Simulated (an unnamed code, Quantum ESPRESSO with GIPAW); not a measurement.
# Shieldings and field gradients in SiS2

The task is to compute the NMR parameters of SiS2 site by site.

Calculated with Quantum ESPRESSO with GIPAW 8.0dev (patched build); DFT, PBE, plane-wave PAW (pslibrary 1.0.0 recipes), scalar-relativistic, GIPAW; a patched development version of the program.

### Step 1. Set-up

Symmetry: I-42d, No. 122, tetragonal system. Conventional cell: a = 5.420 Å, b = 5.420 Å, c = 8.718 Å, α = 90.00°, β = 90.00°, γ = 90.00°. S has 2 Si at 2.13 Å nearest. Nearest to Si lie 4 S at 2.13 Å. Farther neighbours and most contacts between anions are not listed.

The cell is an entry of the Crystallography Open Database; it need not be the form that is stable at ambient conditions.

### Step 2. Ground state

First the ground state. The response equations take the occupied wavefunctions as exact, so conv_thr is set much tighter than for an energy. No empty states are asked for: the response is solved without them. The mesh has a spacing of 0.28 Å⁻¹ at most. The PAW files were made with ld1.x from the pslibrary 1.0.0 recipes, with GIPAW reconstruction switched on.

Contents of scf.in:

```
&control
  calculation = 'scf'
  prefix = 'x'
  outdir = './tmp/'
  pseudo_dir = './'
/
&system
  ibrav = 0
  nat = 6
  ntyp = 2
  ecutwfc = 55
  ecutrho = 330
  nbnd = 16
/
&electrons
  conv_thr = 1.0d-10
  mixing_beta = 0.7
  electron_maxstep = 100
/
ATOMIC_SPECIES
  S 32.060 S.pbe-n-kjpaw_psl.1.0.0-gipaw.UPF
  Si 28.085 Si.pbe-n-kjpaw_psl.1.0.0-gipaw.UPF
CELL_PARAMETERS angstrom
  -2.71000000 2.71000000 4.35900000
  2.71000000 -2.71000000 4.35900000
  2.71000000 2.71000000 -4.35900000
ATOMIC_POSITIONS crystal
  S 0.10220000 0.62500000 0.97720000
  S 0.87500000 0.89780000 0.52280000
  S 0.64780000 0.12500000 0.02280000
  S 0.37500000 0.35220000 0.47720000
  Si 0.75000000 0.25000000 0.50000000
  Si 0.00000000 0.00000000 0.00000000
K_POINTS automatic
  6 6 6 0 0 0
```

Launch:

```console
mpirun -np 2 pw.x -nk 2 -in scf.in > scf.out
```

Log:

```text
using ibrav=0 with symmetry is DISCOURAGED, use correct ibrav instead

     bravais-lattice index     =            0
     lattice parameter (alat)  =      10.9684  a.u.
     unit-cell volume          =     864.1359 (a.u.)^3
     number of atoms/cell      =            6
     number of atomic types    =            2
     number of electrons       =        32.00
     number of Kohn-Sham states=           16
     kinetic-energy cutoff     =      55.0000  Ry
     charge density cutoff     =     330.0000  Ry
     scf convergence threshold =      1.0E-10
     mixing beta               =       0.7000
     number of iterations used =            8  plain     mixing
     Exchange-correlation= SLA-PW-PBX-PBC
                           (   1   4   3   4   0   0   0)
[...]
S                 6.00    32.06000     S ( 1.00)
     Si                4.00    28.08500     Si( 1.00)

      8 Sym. Ops. (no inversion) found ( 4 have fractional translation)
[...]
number of k points=    30
[...]
Dense  grid:    87551 G-vectors     FFT dimensions: (  64,  64,  64)

     Smooth grid:    47547 G-vectors     FFT dimensions: (  60,  60,  54)

     Initial potential from superposition of free atoms

     starting charge      31.9988, renormalised to      32.0000
     Starting wfcs are   24 randomized atomic wfcs

     Self-consistent Calculation

     iteration #  1     ecut=    55.00 Ry     beta= 0.70
     Davidson diagonalization with overlap
     ethr =  1.00E-02,  avg # of iterations =  2.0

     Threshold (ethr) on eigenvalues was too large:
     Diagonalizing with lowered threshold

     Davidson diagonalization with overlap
     ethr =  7.26E-04,  avg # of iterations =  2.1

     total energy              =    -358.82398122 Ry
     estimated scf accuracy    <       0.21453332 Ry

     iteration #  2     ecut=    55.00 Ry     beta= 0.70
     Davidson diagonalization with overlap
     ethr =  6.70E-04,  avg # of iterations =  2.2

     total energy              =    -358.87570412 Ry
     estimated scf accuracy    <       0.05312943 Ry

     iteration #  3     ecut=    55.00 Ry     beta= 0.70
[...]
total energy              =    -358.88424985 Ry
     estimated scf accuracy    <       0.00160376 Ry

[...]
total energy              =    -358.88525088 Ry
[...]
iteration # 13     ecut=    55.00 Ry     beta= 0.70
     Davidson diagonalization with overlap
     ethr =  4.43E-12,  avg # of iterations =  2.0

     total energy              =    -358.88525088 Ry
     estimated scf accuracy    <          4.5E-10 Ry

     iteration # 14     ecut=    55.00 Ry     beta= 0.70
     Davidson diagonalization with overlap
     ethr =  1.40E-12,  avg # of iterations =  2.9

     End of self-consistent calculation
     [one-electron energies left out]

!    total energy              =    -358.88525088 Ry
     total all-electron energy =     -4353.981442 Ry
     estimated scf accuracy    <          5.3E-12 Ry

     The total energy is the sum of the following terms:
     one-electron contribution =       1.45417806 Ry
     hartree contribution      =      15.05164480 Ry
     xc contribution           =     -32.87571345 Ry
     ewald contribution        =     -86.82237210 Ry
     one-center paw contrib.   =    -255.69298819 Ry

     convergence has been achieved in  14 iterations
[...]
JOB DONE.
```

It converged in 14 cycles to an estimated accuracy of 5e-12 Ry, on 30 irreducible k-points.

### Step 3. GIPAW: job nmr

A uniform field breaks periodicity, so gipaw.x applies it as a wave of small q and takes the limit. It solves for the first-order states, builds the induced current and gets the field at each nucleus by Biot–Savart; the PAW spheres add what the smooth waves miss near the nuclei. pawproj makes the reconstruction use the PAW data sets' own projectors.

Contents of nmr.in:

```
&inputgipaw
  job = 'nmr'
  prefix = 'x'
  tmp_dir = './tmp/'
  restart_mode = 'from_scratch'
  verbosity = 'low'
  q_gipaw = 0.01
  spline_ps = .true.
  conv_threshold = 1.0d-14
  use_nmr_macroscopic_shape = .true.
  pawproj(1) = .true.
  pawproj(2) = .true.
/
```

Launch:

```console
mpirun -np 2 gipaw.x -nk 2 -in nmr.in > nmr.out
```

Log:

```text
[banner, memory and clock lines left out]
[a note of our patched build left out]

     Parallelizing q-star over 1 images

     IMPORTANT: XC functional enforced from input :
     Exchange-correlation= PBE
                           (   1   4   3   4   0   0   0)
     Any further DFT definition will be discarded
     Please, verify this is what you really want
[...]
alpha_pv=     28.7516 eV

     spline_ps is .false., expect some extrapolation errors

     q-space interpolation up to    66.00 Rydberg

     GIPAW job: nmr
     NMR macroscopic correction: yes
             0.6667          0.0000          0.0000
             0.0000          0.6667          0.0000
             0.0000          0.0000          0.6667
[...]
Computing the magnetic susceptibility     isolve=0    ethr=  0.1000E-13
     Starting from scratch
     k-point #    1 of    15      pool #  1
[...]
End of magnetic susceptibility calculation

     f-sum rule (1st term):
           -34.2455         -0.0000          0.0000
             0.0000        -34.2455          0.0000
            -0.0000          0.0000        -34.2306

     f-sum rule (2nd term):
            -0.4728          0.0000          0.0000
            -0.0000         -0.4728          0.0000
             0.0000          0.0000         -0.4879

     f-sum rule (should be   -34.7185):
           -34.7184         -0.0000          0.0000
             0.0000        -34.7184          0.0000
            -0.0000          0.0000        -34.7185

[... susceptibilities left out ...]
     Contributions to the NMR chemical shifts: -------------------------------

     Macroscopic shape contribution in ppm:                    8.69
             8.7105          0.0000         -0.0000
            -0.0000          8.7105         -0.0000
            -0.0000         -0.0000          8.6573

     Core contribution in ppm:

     Atom  1  S   pos: (  0.700351  0.212160 -0.187751)  core sigma:         979.79
     Atom  2  S   pos: (  0.254741  0.233450  0.938755)  core sigma:         979.79
     Atom  3  S   pos: ( -0.233450  0.254741  0.563253)  core sigma:         979.79
     Atom  4  S   pos: (  0.212160  0.233450  0.187751)  core sigma:         979.79
     Atom  5  Si  pos: (  0.000000  0.466901  0.375502)  core sigma:         837.79
     Atom  6  Si  pos: (  0.000000  0.000000  0.000000)  core sigma:         837.79

     Bare contribution in ppm:

     Atom  1  S   pos: (  0.700351  0.212160 -0.187751)  bare sigma:          17.96
[...]
Atom  2  S   pos: (  0.254741  0.233450  0.938755)  bare sigma:          17.96
[...]
Atom  3  S   pos: ( -0.233450  0.254741  0.563253)  bare sigma:          17.96
[...]
Atom  4  S   pos: (  0.212160  0.233450  0.187751)  bare sigma:          17.96
[...]
Atom  5  Si  pos: (  0.000000  0.466901  0.375502)  bare sigma:         -29.44
[...]
Atom  6  Si  pos: (  0.000000  0.000000  0.000000)  bare sigma:         -29.44
[...]
Diamagnetic contribution in ppm:

     Atom  1  S   pos: (  0.700351  0.212160 -0.187751)  dia sigma:          -5.60
[...]
Atom  2  S   pos: (  0.254741  0.233450  0.938755)  dia sigma:          -5.60
[...]
Atom  3  S   pos: ( -0.233450  0.254741  0.563253)  dia sigma:          -5.60
[...]
Atom  4  S   pos: (  0.212160  0.233450  0.187751)  dia sigma:          -5.60
[...]
Atom  5  Si  pos: (  0.000000  0.466901  0.375502)  dia sigma:           1.72
[...]
Atom  6  Si  pos: (  0.000000  0.000000  0.000000)  dia sigma:           1.72
[...]
Paramagnetic contribution in ppm:

     Atom  1  S   pos: (  0.700351  0.212160 -0.187751)  para sigma:        -678.81
[...]
Atom  2  S   pos: (  0.254741  0.233450  0.938755)  para sigma:        -678.81
[...]
Atom  3  S   pos: ( -0.233450  0.254741  0.563253)  para sigma:        -678.81
[...]
Atom  4  S   pos: (  0.212160  0.233450  0.187751)  para sigma:        -678.81
[...]
Atom  5  Si  pos: (  0.000000  0.466901  0.375502)  para sigma:        -519.04
[...]
Atom  6  Si  pos: (  0.000000  0.000000  0.000000)  para sigma:        -519.04
[...]
Paramagnetic US occ-occ contribution in ppm:

     Atom  1  S   pos: (  0.700351  0.212160 -0.187751)  para_oo sigma:          -2.25
[...]
Atom  2  S   pos: (  0.254741  0.233450  0.938755)  para_oo sigma:          -2.25
[...]
Atom  3  S   pos: ( -0.233450  0.254741  0.563253)  para_oo sigma:          -2.25
[...]
Atom  4  S   pos: (  0.212160  0.233450  0.187751)  para_oo sigma:          -2.25
[...]
Atom  5  Si  pos: (  0.000000  0.466901  0.375502)  para_oo sigma:          -2.35
[...]
Atom  6  Si  pos: (  0.000000  0.000000  0.000000)  para_oo sigma:          -2.35
[...]
Paramagnetic US L_R Q_R contribution in ppm:

     Atom  1  S   pos: (  0.700351  0.212160 -0.187751)  para_lq sigma:         124.49
[...]
Atom  2  S   pos: (  0.254741  0.233450  0.938755)  para_lq sigma:         124.49
[...]
Atom  3  S   pos: ( -0.233450  0.254741  0.563253)  para_lq sigma:         124.49
[...]
Atom  4  S   pos: (  0.212160  0.233450  0.187751)  para_lq sigma:         124.49
[...]
Atom  5  Si  pos: (  0.000000  0.466901  0.375502)  para_lq sigma:          24.73
[...]
Atom  6  Si  pos: (  0.000000  0.000000  0.000000)  para_lq sigma:          24.73
[...]
Total NMR chemical shifts in ppm: ---------------------------------------
     (adopting the Simpson convention for anisotropy and asymmetry)-----------

     Atom  1  S   pos: (  0.700351  0.212160 -0.187751)  Total sigma:         444.28
           481.7697          0.0000         63.9323
            -0.0000        379.5450          0.0000
             5.1517          0.0000        471.5109

     S       1    anisotropy:    100.93    eta:    0.9240
[...]
Atom  2  S   pos: (  0.254741  0.233450  0.938755)  Total sigma:         444.28
[... its tensor is left out ...]
     Atom  3  S   pos: ( -0.233450  0.254741  0.563253)  Total sigma:         444.28
[... its tensor is left out ...]
     Atom  4  S   pos: (  0.212160  0.233450  0.187751)  Total sigma:         444.28
[... its tensor is left out ...]
     Atom  5  Si  pos: (  0.000000  0.466901  0.375502)  Total sigma:         322.10
           301.5817         34.7628          0.0000
           -34.7628        301.5817          0.0000
             0.0000          0.0000        363.1294

     Si      5    anisotropy:     61.55    eta:    0.0000
[...]
Atom  6  Si  pos: (  0.000000  0.000000  0.000000)  Total sigma:         322.10
[... its tensor is left out ...]
```

The f-sum rule is met to 1.0e-4 of 34.7 (2.9e-4 %). Converged shieldings require that this miss be small, but a small miss does not prove them.

From the symmetric part of each tensor, with principal values σ11 ≤ σ22 ≤ σ33: σ_iso is their mean, the span is σ33 − σ11 and the skew 3(σ_iso − σ22)/span. (gipaw.x prints an anisotropy in another convention.)

| site | atom no. | atoms in cell | σ_iso (ppm) | span (ppm) | skew |
| --- | --- | --- | --- | --- | --- |
| S | 1 | 4 | 435.6 | 132.0 | 0.06 |
| Si | 5 | 2 | 313.4 | 61.6 | 1.00 |

The printed totals hold a macroscopic shape term of 8.7 ppm, which is taken off the shieldings here and below (some reference lines add a sphere's term back, as they say). It is the term of a spherical sample, from the valence susceptibility, a rough estimate, since the susceptibility converges slowly and lacks part of the PAW terms. Differences within the crystal don't depend on it, but shieldings of different compounds can't be compared to better than a few ppm without it.

An axis of order three or more runs through Si, so two principal values coincide and the skew is ±1. In this run the largest span is that of S (site symmetry 2), with principal values 370.8, 433.0 and 502.9 ppm.

How the isotropic values are made up (ppm). The core part is that of the free atom's core; bare is the current of the smooth valence states; the last two are what the PAW spheres add to the diamagnetic and the paramagnetic current:

| site | core | bare | reconstruction, dia | reconstruction, para |
| --- | --- | --- | --- | --- |
| S | 979.8 | 18.0 | -5.6 | -556.6 |
| Si | 837.8 | -29.4 | 1.7 | -496.7 |

### Step 4. Electric field gradients

33S has a quadrupole moment, which couples to the field gradient and broadens the lines. The gradient is a property of the ground-state density and needs no response; it is taken from a second code that counts the whole PAW charge. C_Q = eQV_zz/h, with Q = -0.0694 barn for 33S.

This step: DFT, PBE, plane-wave PAW, default files (PAW set soft_2), scalar-relativistic, field gradients (unnamed code), on the same atoms.

The gradients were asked for in a first single point on this cell, whose log ends:

```text
[... set-up, SCF cycles and energies left out ...]
--- PAW observables at the nuclei: V_zz in 10²¹ V/m², potentials from the cell's mean, atoms counted from 1 ---
  atom   1  S  V_zz =   -13.578374   η = 0.8259   by run symmetry: allowed   C_q = +22.7857 MHz
  atom   2  S  V_zz =   -13.578374   η = 0.8259   by run symmetry: allowed   C_q = +22.7857 MHz
  atom   3  S  V_zz =   -13.578374   η = 0.8259   by run symmetry: allowed   C_q = +22.7857 MHz
  atom   4  S  V_zz =   -13.578374   η = 0.8259   by run symmetry: allowed   C_q = +22.7857 MHz
  atom   5  Si V_zz =    +0.682037   η = 0.0000   by run symmetry: allowed
  atom   6  Si V_zz =    +0.682037   η = 0.0000   by run symmetry: allowed
--- Band table (eV; the first three rows and the last of 30) ---
  k-point 0: bands = ["-10.2861", "-7.8326", "-7.8326", "-7.3422", "-4.3291", "-0.8319", "-0.8319", "-0.2272", "-0.0411", "0.6959", "2.1298", "2.5713", "2.5713", "3.6211", "3.6211", "3.9525", "7.0482", "8.2448", "8.3504", "9.7050", "9.7050", "10.2497"]
  k-point 1: bands = ["-10.1384", "-8.0551", "-7.8832", "-7.4305", "-4.0969", "-1.4510", "-0.6952", "0.1328", "0.5155", "0.5955", "2.3868", "2.5813", "2.6032", "3.1895", "3.5381", "3.6684", "7.4139", "8.6394", "8.6861", "9.5267", "9.7372", "10.4596"]
  k-point 2: bands = ["-9.7268", "-8.5507", "-7.9526", "-7.6751", "-3.5490", "-2.1888", "-0.2755", "0.3600", "0.4381", "1.3504", "1.8470", "2.6130", "3.0233", "3.1558", "3.5791", "3.6296", "7.8458", "8.2822", "8.8437", "9.2012", "9.8620", "9.8735"]
  k-point 29: bands = ["-9.1742", "-9.1742", "-7.9357", "-7.9357", "-2.5469", "-2.5469", "0.0187", "0.0187", "1.6838", "1.6838", "2.1084", "2.1084", "2.2205", "2.2205", "3.8241", "3.8241", "7.4799", "7.4799", "7.5422", "7.5422", "10.0205", "10.0205"]

[the lines on potentials at the nuclei are left out]
```

Elapsed: 5.3 s, on 2 threads of Arm Neoverse V2, shared host; peak memory 0.38 GiB.

gipaw.x (job efg) gives them too; on PAW files it lacks the augmentation charge of neighbouring atoms. V_zz in 10²¹ V/m²:

| site | unnamed code | gipaw.x | η_Q, first | η_Q, second |
| --- | --- | --- | --- | --- |
| S | -13.578 | -13.368 | 0.83 | 0.82 |
| Si | 0.682 | 0.676 | 0.00 | 0.00 |

Gradients over 0.05 agree within 2 %.

The coupling of 33S on S (spin 3/2, C_Q 22.79 MHz) is strong: ν_Q = 3C_Q/[2I(2I−1)] reaches 37 % of the Zeeman splitting at 9.4 T. Second-order theory fails there; such lines are recorded static at high field, or by NQR.

### Step 5. From shieldings to shifts

Covalently bonded atoms count as neighbours within 1.18 times the sum of their radii. Otherwise a cation's neighbours lie within 1.2 times its shortest bond (1.3 for large cations, each anion's radius taken off where they differ), and an anion's are the cations that count it.

| site | atom no. | atoms in cell | surroundings | bonds (Å) | σ_iso (ppm) | C_Q (MHz) | η_Q |
| --- | --- | --- | --- | --- | --- | --- | --- |
| S | 1 | 4 | bound to Si2 | 2.131 | 435.6 | 22.8 | 0.83 |
| Si | 5 | 2 | SiS4 | 2.131 | 313.4 | - | - |

Simulated spectrum: 29Si MAS at 5 kHz, 14.1 T (119.4 MHz), lines broadened by 0.8 ppm; the axis counts ppm from the isotropic position of Si, as −Δσ; rigid lattice, with dipolar and J couplings left out. Its lines over 1.5 % of the strongest:

| offset (ppm) | area |
| --- | --- |
| 41.9 | 0.08 |
| 0.0 | 1.00 |
| -41.9 | 0.06 |

Spinning sidebands lie 41.9 ppm apart.

Simulated spectrum: 33S static powder, 20 T (65.4 MHz), central transition to second order, lines broadened by 556 ppm; the axis counts ppm from the isotropic position of S, as −Δσ; rigid lattice, with dipolar and J couplings and satellite transitions left out.

offset (ppm), intensity and a bar:
```
    12637       0.00 
    11568       0.00 
    10499       0.00 
     9430       0.07 ##
     8444       0.23 #######
     7375       0.25 #######
     6306       0.27 ########
     5319       0.29 #########
     4251       0.32 #########
     3182       0.39 ############
     2195       0.71 #####################
     1538       1.00 ##############################
     1127       0.91 ###########################
       58       0.78 #######################
    -1011       0.81 ########################
    -1751       0.95 ############################
    -1998       0.88 ##########################
    -3066       0.65 ####################
    -4135       0.56 #################
    -5122       0.51 ###############
    -6191       0.46 ##############
    -7259       0.43 #############
    -8246       0.41 ############
    -9315       0.37 ###########
   -10384       0.35 ##########
   -11452       0.34 ##########
   -12439       0.32 ##########
   -13508       0.31 #########
   -14577       0.30 #########
   -15563       0.29 #########
   -16632       0.27 ########
   -17701       0.26 ########
   -18687       0.06 ##
   -19756       0.00 
   -20825       0.00 
   -21812       0.00
```

Most prominent maxima (ppm: height): 1538: 1.00, -1751: 0.95.

### Step 6. Other settings and structures

Each row names what was changed: another mesh tests the sampling of the zone.

Changes of σ_iso (ppm) against the run above (PBE, cutoffs 55 and 330 Ry, mesh 6×6×6).

| run | f-sum miss | S | Si |
| --- | --- | --- | --- |
| mesh 4×4×4 (coarse on purpose) | 0.011 | -5.3 | -1.0 |

### Step 7. Results

```json
{"29Si shielding without shape term": "313.4 ppm", "33S shielding without shape term": "435.6 ppm", "33S size of C_Q": "22.79 MHz"}
```

**Reading.** 29Si has one site (SiS4), with isotropic shielding 313.4 ppm (shape term left out). A shift needs a reference, δ = σ_ref − σ, fixed on measured compounds; for 29Si of this kind at this level too few were at hand, or they scattered too widely about a line, so none is given. A finer mesh and a higher cutoff were not carried through on these files. The run with mesh 4×4×4 is off by 1.0 ppm on Si, and by 5.4 ppm at most. This build of gipaw.x prints that it is not audited and that its numbers are no references by themselves. It also reports spline_ps as false although the input sets it; why was not traced. 1 further run of this session failed or came with warnings and is not shown (1 stopped by an error).

[Banner, clock, file and message-heading lines were taken out of the pw.x and gipaw.x logs.]

[Logs are printed without paths, hosts, clocks, repeated set-up lines and the standing remarks that a program may print on its own settings, such as how far it seeks lower states.]

[Hosts, paths, dates, database ids (printed as entryN), source tags and the programs' standing remarks are cut or masked in the printed files.]

[Where no reference line passes its bar on scatter, no shift is given, so a measured shift of this compound may stand uncompared.]
